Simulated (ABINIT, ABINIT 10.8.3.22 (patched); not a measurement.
**LiF (Griceite): one start, several treatments of the self-energy**

How much does the gap of LiF (Griceite) depend on the approximation to the self-energy?

Main program and level: ABINIT 10.8.3.22 (patched build); PBE and many-body steps on it, plane waves.

## (1) The starting structure

It takes space group Fm-3m (No. 225, cubic). Conventional cell: a = 4.028 Å, b = 4.028 Å, c = 4.028 Å, α = 90.00°, β = 90.00°, γ = 90.00°. Li has 6 F at 2.01 Å nearest. Nearest to F lie 6 Li at 2.01 Å. Farther neighbours and most contacts between anions are not listed.

The cell and positions come from the Crystallography Open Database and are kept as given unless a step says otherwise.

## (2) Empty states on the mesh, 6×6×6 mesh, 31 bands

This step: ABINIT 10.8.3.22 (patched build); DFT, PBE, plane waves, norm-conserving pseudopotentials.

The sums over transitions need many empty states on a uniform mesh; this step solves for them.

File run.abi:

```
acell 3*1.0 Angstrom
rprim 
  0.000000000000 2.014000000000 2.014000000000
  2.014000000000 0.000000000000 2.014000000000
  2.014000000000 2.014000000000 -0.000000000000
ntypat 2
znucl 3 9
natom 2
typat 1 2
xred 
  0.000000000000 0.000000000000 0.000000000000
  0.500000000000 0.500000000000 0.500000000000
pp_dirpath "pseudos"
pseudos "Li.upf, F.upf"
ecut 36
ngkpt 6 6 6
nshiftk 1
shiftk 0 0 0
kptopt 1
chksymbreak 0
iscf -2
irdden 1
istwfk *1
nband 31
nbdbuf 4
tolwfr 1e-09
nstep 60
prtvol 0
indata_prefix "in"
outdata_prefix "out"
tmpdata_prefix "tmp"
```

The run is started by

```console
> abinit run.abi > log
```

Numbers of over 12 decimals in the logs are rounded to 6 here.

Log:

```text
.Version 10.8.3.22 of ABINIT. v10.8.2 released Aug 2026.

 Symmetries : space group Fm -3 m (#225); Bravais cF (face-center cubic)
[... echo of the input left out ...]
== DATASET  1 ==================================================================
-   mpi_nproc: 1, omp_nthreads: -1 (-1 if OMP is not activated)

--- !DatasetInfo
iteration_state: {dtset: 1, }
dimensions: {natom: 2, nkpt: 16, mband: 31, nsppol: 1, nspinor: 1, nspden: 1, mpw: 1158, }
cutoff_energies: {ecut:  36.0, pawecutdg:  -1.0, }
[...]
0.84586    0.86111    0.86111    0.86111    0.97033    1.12463    1.12463    1.61553
   1.61553    1.61553    1.75393    2.35594    2.35594    2.35594    2.44402    2.48660
   2.48660    2.51797    2.51797    2.51797    2.52306    2.52306    2.52306
 prteigrs : prtvol=0 or 1, do not print more k-points.

== END DATASET(S) ==============================================================
================================================================================

 -outvars: echo values of variables after computation  --------
            nband          31
             nkpt          16
          spgroup         225
 [... the other variables as echoed above ...]

 Calculation completed.
```

Elapsed: 7.3 s, on 1 MPI rank of Arm Neoverse V1, shared host; peak memory 0.06 GiB.

This step gave:

```yaml
gap: 9.114 eV
k_of_the_valence_top: 0, 0, 0
k_of_the_conduction_bottom: 0, 0, 0
least_direct_gap: 9.114 eV
k_points_computed: 16
lowest_point_of_the_top_converged_band_above_the_valence_top: 64.4722 eV
```

On this mesh the gap is 9.114 eV.

The density comes from a self-consistent run that is not shown.

## (3) Screening, 6×6×6 mesh, 27 bands, screening to 152.4 eV

The RPA dielectric matrix is built and inverted for each q.

This step: RPA screening on PBE, plane waves, norm-conserving pseudopotentials.

run.abi: that of step 2 with these lines changed.

```diff
@@ -20,10 +20,11 @@
 chksymbreak 0
-iscf -2
-irdden 1
 istwfk *1
-nband 31
-nbdbuf 4
-tolwfr 1e-09
-nstep 60
-prtvol 0
+occopt 1
+irdwfk 1
+optdriver 3
+nband 27
+ecuteps 5.6
+inclvkb 2
+awtr 1
+symchi 1
 indata_prefix "in"
```

The run is started by

```console
> abinit run.abi > log
```

Log:

```text
.Version 10.8.3.22 of ABINIT. v10.8.2 released Aug 2026.

 Symmetries : space group Fm -3 m (#225); Bravais cF (face-center cubic)
[... echo of the input left out ...]
== DATASET  1 ==================================================================
-   mpi_nproc: 1, omp_nthreads: -1 (-1 if OMP is not activated)

--- !DatasetInfo
iteration_state: {dtset: 1, }
dimensions: {natom: 2, nkpt: 16, mband: 27, nsppol: 1, nspinor: 1, nspden: 1, mpw: 1158, }
cutoff_energies: {ecut:  36.0, pawecutdg:  -1.0, }
electrons: {nelect:   1.00000000E+01, charge:   0.00000000E+00, occopt:   1.00000000E+00, tsmear:   1.00000000E-02, }

 SCREENING: Calculation of the susceptibility and dielectric matrices

 Based on a program developped by R.W. Godby, V. Olevano, G. Onida, and L. Reining.
 Incorporated in ABINIT by V. Olevano, G.-M. Rignanese, and M. Torrent.
.Using double precision arithmetic ; gwpc =  8

[... cell and pseudopotentials left out ...]
--------------------------------------------------------------------------------

 ==== K-mesh for the wavefunctions ====
 Number of points in the irreducible wedge :    16
[... list of points left out ...]
 Together with 48 symmetry operations and time-reversal symmetry
 yields   216 points in the full Brillouin Zone.

 ==== Q-mesh for the screening function ====
 Number of points in the irreducible wedge :    16
[... list of points left out ...]
 Together with 48 symmetry operations and time-reversal symmetry
 yields   216 points in the full Brillouin Zone.

 setmesh: FFT mesh size selected  =    24x   24x   24
          total number of points  =        13824

 vcoul_init : cutoff-mode = AUXILIARY_FUNCTION
 q-points for optical limit:   1
     1)      0.000010    0.000020    0.000030

- screening: taking advantage of time-reversal symmetry
- Maximum band index for partially occupied states nbvw = 5
- Remaining bands to be divided among processors   nbcw = 22
- Number of bands treated by each node ~22

 Number of electrons calculated from density =   10.0000; Expected =   10.0000
 average of density, n =  0.090697
 r_s =    1.3807
 omega_plasma =   29.0505 [eV]

 calculating chi0 at frequencies [eV] :
  1    0.000000E+00    0.000000E+00
  2    0.000000E+00    2.905047E+01

--------------------------------------------------------------------------------
  q-point number  1        q = ( 0.000000, 0.000000, 0.000000) [r.l.u.]
--------------------------------------------------------------------------------
[... chi0 elements left out ...]
 For q-point:  0.000010 0.000020 0.000030
  dielectric constant =   1.9670
  dielectric constant without local fields =   2.0604

  Average fulfillment of the sum rule on Im[epsilon] for q-point    1 :     40.47  [%]
[... wings left out ...]
  q-point number  2        q = ( 0.166667, 0.000000, 0.000000) [r.l.u.]
--------------------------------------------------------------------------------
[... chi0 elements left out ...]
  Average fulfillment of the sum rule on Im[epsilon] for q-point    2 :     67.03  [%]

 [... 14 further q-points ...]
```

Elapsed: 26 s, on 1 MPI rank; peak memory 0.17 GiB.

This step gave:

- ε∞ with local fields, on this mesh, along the program's q direction: 1.967
- the same without local fields: 2.060
- plasma frequency: 29.05 eV
- plane waves in the screening matrix: 65

Local fields lower ε∞ by 5 %.

## (4) G0W0, Godby-Needs plasmon pole

The self-energy is evaluated for the states that the input lists, and the levels follow from it, in one-shot runs by the linearised quasiparticle equation.

This step: G0W0 on PBE, plane waves, norm-conserving pseudopotentials.

run.abi: that of step 3 with these lines changed.

```diff
@@ -23,8 +23,15 @@
 irdwfk 1
-optdriver 3
+optdriver 4
 nband 27
+gwcalctyp 0
+ecutsigx 36
+symsigma 1
+nkptgw 1
+kptgw 
+  0.0000000000 0.0000000000 0.0000000000
+bdgw 
+  3 9
 ecuteps 5.6
-inclvkb 2
-awtr 1
-symchi 1
+irdscr 1
+ppmodel 1
 indata_prefix "in"
```

The run is started by

```console
> abinit run.abi > log
```

Log:

```text
.Version 10.8.3.22 of ABINIT. v10.8.2 released Aug 2026.

 Symmetries : space group Fm -3 m (#225); Bravais cF (face-center cubic)
[... echo of the input left out ...]
== DATASET  1 ==================================================================
-   mpi_nproc: 1, omp_nthreads: -1 (-1 if OMP is not activated)

--- !DatasetInfo
iteration_state: {dtset: 1, }
dimensions: {natom: 2, nkpt: 16, mband: 27, nsppol: 1, nspinor: 1, nspden: 1, mpw: 1158, }
cutoff_energies: {ecut:  36.0, pawecutdg:  -1.0, }
electrons: {nelect:   1.00000000E+01, charge:   0.00000000E+00, occopt:   1.00000000E+00, tsmear:   1.00000000E-02, }

 SIGMA: Calculation of the GW corrections

 Based on a program developped by R.W. Godby, V. Olevano, G. Onida, and L. Reining.
 Incorporated in ABINIT by V. Olevano, G.-M. Rignanese, and M. Torrent.
.Using double precision arithmetic ; gwpc =  8

[... cell and pseudopotentials left out ...]
--------------------------------------------------------------------------------

 ==== K-mesh for the wavefunctions ====
 Number of points in the irreducible wedge :    16
[... list of points left out ...]
 Together with 48 symmetry operations and time-reversal symmetry
 yields   216 points in the full Brillouin Zone.

 ==== Q-mesh for screening function ====
 Number of points in the irreducible wedge :    16
[... list of points left out ...]
 Together with 48 symmetry operations and time-reversal symmetry
 yields   216 points in the full Brillouin Zone.

 vcoul_init : cutoff-mode = AUXILIARY_FUNCTION
 q-points for optical limit:   1
     1)      0.000010    0.000020    0.000030
 setmesh: FFT mesh size selected  =    30x   30x   30
          total number of points  =        27000

 Number of electrons calculated from density =   10.0000; Expected =   10.0000
 average of density, n =  0.090697
 r_s =    1.3807
 omega_plasma =   29.0505 [eV]

 === KS Band Gaps ===
  >>>> For spin  1
   Minimum direct gap =   9.1146 [eV], located at k-point      :   0.0000  0.0000  0.0000
   Fundamental gap    =   9.1146 [eV], Top of valence bands at :   0.0000  0.0000  0.0000
                                       Bottom of conduction at :   0.0000  0.0000  0.0000
 SIGMA fundamental parameters:
 PLASMON POLE MODEL  1
 number of plane-waves for SigmaX                 1139
 number of plane-waves for SigmaC and W             65
 number of plane-waves for wavefunctions          1139
 number of bands                                    27
 number of independent spin polarizations            1
 number of spinorial components                      1
 number of k-points in IBZ                          16
 number of q-points in IBZ                          16
 number of symmetry operations                      48
 number of k-points in BZ                          216
 number of q-points in BZ                          216
 number of frequencies for dSigma/dE                 9
 frequency step for dSigma/dE [eV]                0.25
 number of omega for Sigma on real axis              0
 max omega for Sigma on real axis  [eV]           0.00
 zcut for avoiding poles [eV]                     0.10

 EPSILON^-1 parameters (SCR file):
 dimension of the eps^-1 matrix on file             65
 dimension of the eps^-1 matrix used                65
 number of plane-waves for wavefunctions          1139
 number of bands                                    27
 number of q-points in IBZ                          16
 number of frequencies                               2
 number of real frequencies                          1
 number of imag frequencies                          1

 matrix elements of self-energy operator (all in [eV])

 Perturbative Calculation

--- !SelfEnergy_ee
iteration_state: {dtset: 1, }
kpoint     : [   0.000,    0.000,    0.000, ]
spin       : 1
KS_gap     :    9.115
QP_gap     :   13.193
Delta_QP_KS:    4.078
data: !SigmaeeData |
     Band     E0 <VxcDFT>   SigX SigC(E0)      Z dSigC/dE  Sig(E)    E-E0       E
        3  -0.974 -23.053 -30.724   4.847   0.831  -0.203 -25.400  -2.346  -3.320
        4  -0.974 -23.053 -30.724   4.847   0.831  -0.203 -25.400  -2.346  -3.320
        5  -0.974 -23.053 -30.724   4.847   0.831  -0.203 -25.400  -2.347  -3.320
        6   8.141 -11.451  -6.592  -2.921   0.894  -0.119  -9.719   1.731   9.872
        7  23.017 -10.011  -3.078  -3.747   0.885  -0.130  -7.193   2.818  25.835
        8  23.017 -10.011  -3.078  -3.747   0.885  -0.130  -7.193   2.818  25.835
        9  23.017 -10.011  -3.078  -3.747   0.885  -0.130  -7.193   2.818  25.835

== END DATASET(S) ==============================================================
================================================================================

 -outvars: echo values of variables after computation  --------
           etotal      0.0000000000E+00
            nband          27
             nkpt          16
          spgroup         225
 [... the other variables as echoed above ...]

 Calculation completed.
```

It took 2.8 s on 1 MPI rank; peak memory 0.17 GiB.

Numbers from this step:

```
G0W0 gap on the points computed              : 13.19 eV
starting gap on the mesh                     : 9.114 eV
k of the valence top                         : 0, 0, 0
k of the conduction bottom                   : 0, 0, 0
Z at the valence top                         : 0.831
Z at the conduction bottom                   : 0.894
least direct G0W0 gap on the computed points : 13.19 eV
```

The gap on the mesh goes from 9.11 eV to 13.19 eV, a correction of +4.08 eV.

## (5) G0W0, Hybertsen-Louie plasmon pole

run.abi: that of step 4 with these lines changed.

```diff
@@ -35,3 +35,3 @@
 irdscr 1
-ppmodel 1
+ppmodel 2
 indata_prefix "in"
```

The run is started by

```console
> abinit run.abi > log
```

Log:

```text
.Version 10.8.3.22 of ABINIT. v10.8.2 released Aug 2026.

 Symmetries : space group Fm -3 m (#225); Bravais cF (face-center cubic)
[... echo of the input left out ...]
== DATASET  1 ==================================================================
-   mpi_nproc: 1, omp_nthreads: -1 (-1 if OMP is not activated)

--- !DatasetInfo
iteration_state: {dtset: 1, }
dimensions: {natom: 2, nkpt: 16, mband: 27, nsppol: 1, nspinor: 1, nspden: 1, mpw: 1158, }
cutoff_energies: {ecut:  36.0, pawecutdg:  -1.0, }
electrons: {nelect:   1.00000000E+01, charge:   0.00000000E+00, occopt:   1.00000000E+00, tsmear:   1.00000000E-02, }

 SIGMA: Calculation of the GW corrections

 Based on a program developped by R.W. Godby, V. Olevano, G. Onida, and L. Reining.
 Incorporated in ABINIT by V. Olevano, G.-M. Rignanese, and M. Torrent.
.Using double precision arithmetic ; gwpc =  8

[... cell and pseudopotentials left out ...]
--------------------------------------------------------------------------------

 ==== K-mesh for the wavefunctions ====
 Number of points in the irreducible wedge :    16
[... list of points left out ...]
 Together with 48 symmetry operations and time-reversal symmetry
 yields   216 points in the full Brillouin Zone.

 ==== Q-mesh for screening function ====
 Number of points in the irreducible wedge :    16
[... list of points left out ...]
 Together with 48 symmetry operations and time-reversal symmetry
 yields   216 points in the full Brillouin Zone.

 vcoul_init : cutoff-mode = AUXILIARY_FUNCTION
 q-points for optical limit:   1
     1)      0.000010    0.000020    0.000030
 setmesh: FFT mesh size selected  =    30x   30x   30
          total number of points  =        27000

 Number of electrons calculated from density =   10.0000; Expected =   10.0000
[...]
number of q-points in BZ                          216
 number of frequencies for dSigma/dE                 9
 frequency step for dSigma/dE [eV]                0.25
 number of omega for Sigma on real axis              0
 max omega for Sigma on real axis  [eV]           0.00
 zcut for avoiding poles [eV]                     0.10

 EPSILON^-1 parameters (SCR file):
 dimension of the eps^-1 matrix on file             65
 dimension of the eps^-1 matrix used                65
 number of plane-waves for wavefunctions          1139
 number of bands                                    27
 number of q-points in IBZ                          16
 number of frequencies                               2
 number of real frequencies                          1
 number of imag frequencies                          1

 matrix elements of self-energy operator (all in [eV])

 Perturbative Calculation

--- !SelfEnergy_ee
iteration_state: {dtset: 1, }
kpoint     : [   0.000,    0.000,    0.000, ]
spin       : 1
KS_gap     :    9.115
QP_gap     :   13.714
Delta_QP_KS:    4.599
data: !SigmaeeData |
     Band     E0 <VxcDFT>   SigX SigC(E0)      Z dSigC/dE  Sig(E)    E-E0       E
        3  -0.974 -23.053 -30.724   4.311   0.892  -0.121 -26.051  -2.998  -3.972
        4  -0.974 -23.053 -30.724   4.311   0.892  -0.121 -26.051  -2.998  -3.972
        5  -0.974 -23.053 -30.724   4.311   0.892  -0.121 -26.051  -2.998  -3.972
        6   8.141 -11.451  -6.592  -3.128   0.925  -0.081  -9.849   1.601   9.742
        7  23.017 -10.011  -3.078  -3.722   0.927  -0.079  -7.034   2.977  25.994
        8  23.017 -10.011  -3.078  -3.722   0.927  -0.079  -7.034   2.977  25.994
        9  23.017 -10.011  -3.078  -3.722   0.927  -0.079  -7.034   2.977  25.994

== END DATASET(S) ==============================================================
================================================================================

 -outvars: echo values of variables after computation  --------
           etotal      0.0000000000E+00
            nband          27
             nkpt          16
          spgroup         225
 [... the other variables as echoed above ...]

 Calculation completed.
```

Elapsed: 2.8 s, on 1 MPI rank; peak memory 0.17 GiB.

Numbers from this step:

```
G0W0 gap on the points computed              : 13.71 eV
starting gap on the mesh                     : 9.114 eV
k of the valence top                         : 0, 0, 0
k of the conduction bottom                   : 0, 0, 0
Z at the valence top                         : 0.892
Z at the conduction bottom                   : 0.925
least direct G0W0 gap on the computed points : 13.71 eV
```

Against G0W0 in ABINIT (6×6×6 mesh, 27 bands, screening to 152.4 eV, Godby-Needs plasmon pole), the gap moves by +0.522 eV.

## (6) G0W0, von der Linden-Horsch plasmon pole

run.abi: that of step 5 with these lines changed.

```diff
@@ -35,3 +35,3 @@
 irdscr 1
-ppmodel 2
+ppmodel 3
 indata_prefix "in"
```

The run is started by

```console
> abinit run.abi > log
```

Log:

```text
.Version 10.8.3.22 of ABINIT. v10.8.2 released Aug 2026.

 Symmetries : space group Fm -3 m (#225); Bravais cF (face-center cubic)
[... echo of the input left out ...]
== DATASET  1 ==================================================================
-   mpi_nproc: 1, omp_nthreads: -1 (-1 if OMP is not activated)

--- !DatasetInfo
iteration_state: {dtset: 1, }
dimensions: {natom: 2, nkpt: 16, mband: 27, nsppol: 1, nspinor: 1, nspden: 1, mpw: 1158, }
cutoff_energies: {ecut:  36.0, pawecutdg:  -1.0, }
[...]
7  23.017 -10.011  -3.078  -3.749   0.936  -0.068  -7.031   2.980  25.997
        8  23.017 -10.011  -3.078  -3.749   0.936  -0.068  -7.031   2.980  25.997
        9  23.017 -10.011  -3.078  -3.749   0.936  -0.068  -7.031   2.980  25.997

== END DATASET(S) ==============================================================
================================================================================

 -outvars: echo values of variables after computation  --------
           etotal      0.0000000000E+00
            nband          27
             nkpt          16
          spgroup         225
 [... the other variables as echoed above ...]

 Calculation completed.
```

Elapsed: 2.4 s, on 1 MPI rank; peak memory 0.17 GiB.

This step gave:

```
G0W0 gap on the points computed              : 13.41 eV
starting gap on the mesh                     : 9.114 eV
k of the valence top                         : 0, 0, 0
k of the conduction bottom                   : 0, 0, 0
least direct G0W0 gap on the computed points : 13.41 eV
```

Against G0W0 in ABINIT (6×6×6 mesh, 27 bands, screening to 152.4 eV, Godby-Needs plasmon pole), the gap moves by +0.221 eV.

## (7) G0W0, Engel-Farid plasmon pole

run.abi: that of step 6 with these lines changed.

```diff
@@ -35,3 +35,3 @@
 irdscr 1
-ppmodel 3
+ppmodel 4
 indata_prefix "in"
```

The run is started by

```console
> abinit run.abi > log
```

Log:

```text
.Version 10.8.3.22 of ABINIT. v10.8.2 released Aug 2026.

 Symmetries : space group Fm -3 m (#225); Bravais cF (face-center cubic)
[... echo of the input left out ...]
== DATASET  1 ==================================================================
-   mpi_nproc: 1, omp_nthreads: -1 (-1 if OMP is not activated)

--- !DatasetInfo
iteration_state: {dtset: 1, }
dimensions: {natom: 2, nkpt: 16, mband: 27, nsppol: 1, nspinor: 1, nspden: 1, mpw: 1158, }
cutoff_energies: {ecut:  36.0, pawecutdg:  -1.0, }
[...]
7  23.017 -10.011  -3.078  -3.751   0.894  -0.119  -7.166   2.845  25.862
        8  23.017 -10.011  -3.078  -3.751   0.894  -0.119  -7.166   2.845  25.862
        9  23.017 -10.011  -3.078  -3.751   0.894  -0.119  -7.166   2.845  25.862

== END DATASET(S) ==============================================================
================================================================================

 -outvars: echo values of variables after computation  --------
           etotal      0.0000000000E+00
            nband          27
             nkpt          16
          spgroup         225
 [... the other variables as echoed above ...]

 Calculation completed.
```

Wall time 2.4 s (1 MPI rank); peak memory 0.17 GiB.

Numbers from this step:

```yaml
g0w0_gap_on_the_points_computed: 13.21 eV
starting_gap_on_the_mesh: 9.114 eV
k_of_the_valence_top: 0, 0, 0
k_of_the_conduction_bottom: 0, 0, 0
least_direct_g0w0_gap_on_the_computed_points: 13.21 eV
```

Against G0W0 in ABINIT (6×6×6 mesh, 27 bands, screening to 152.4 eV, Godby-Needs plasmon pole), the gap moves by +0.023 eV.

(Part 1 of 2 ends here.)

[Paths, hosts, dates, memory and timing lines, banners, echoed tables and standing remarks are left out of the program output.]

[Logs are printed without paths, hosts, clocks, repeated set-up lines and the standing remarks that a program may print on its own settings, such as how far it seeks lower states.]

[Runs of the session that timed out or met a known fault of the program may be left out.]

[Hosts, paths, dates, database ids (printed as entryN), source tags and the programs' standing remarks are cut or masked in the printed files.]

[G0W0 gaps are taken among the corrected bands and points alone; a level outside them can change the order at an edge.]

[Where the unnamed code stands beside ABINIT at settings called matched, ABINIT's density can come from a denser mesh and the files from another edition; pairs whose starting gaps differed by over 0.03 eV were left out, so agreement reads better than it is.]
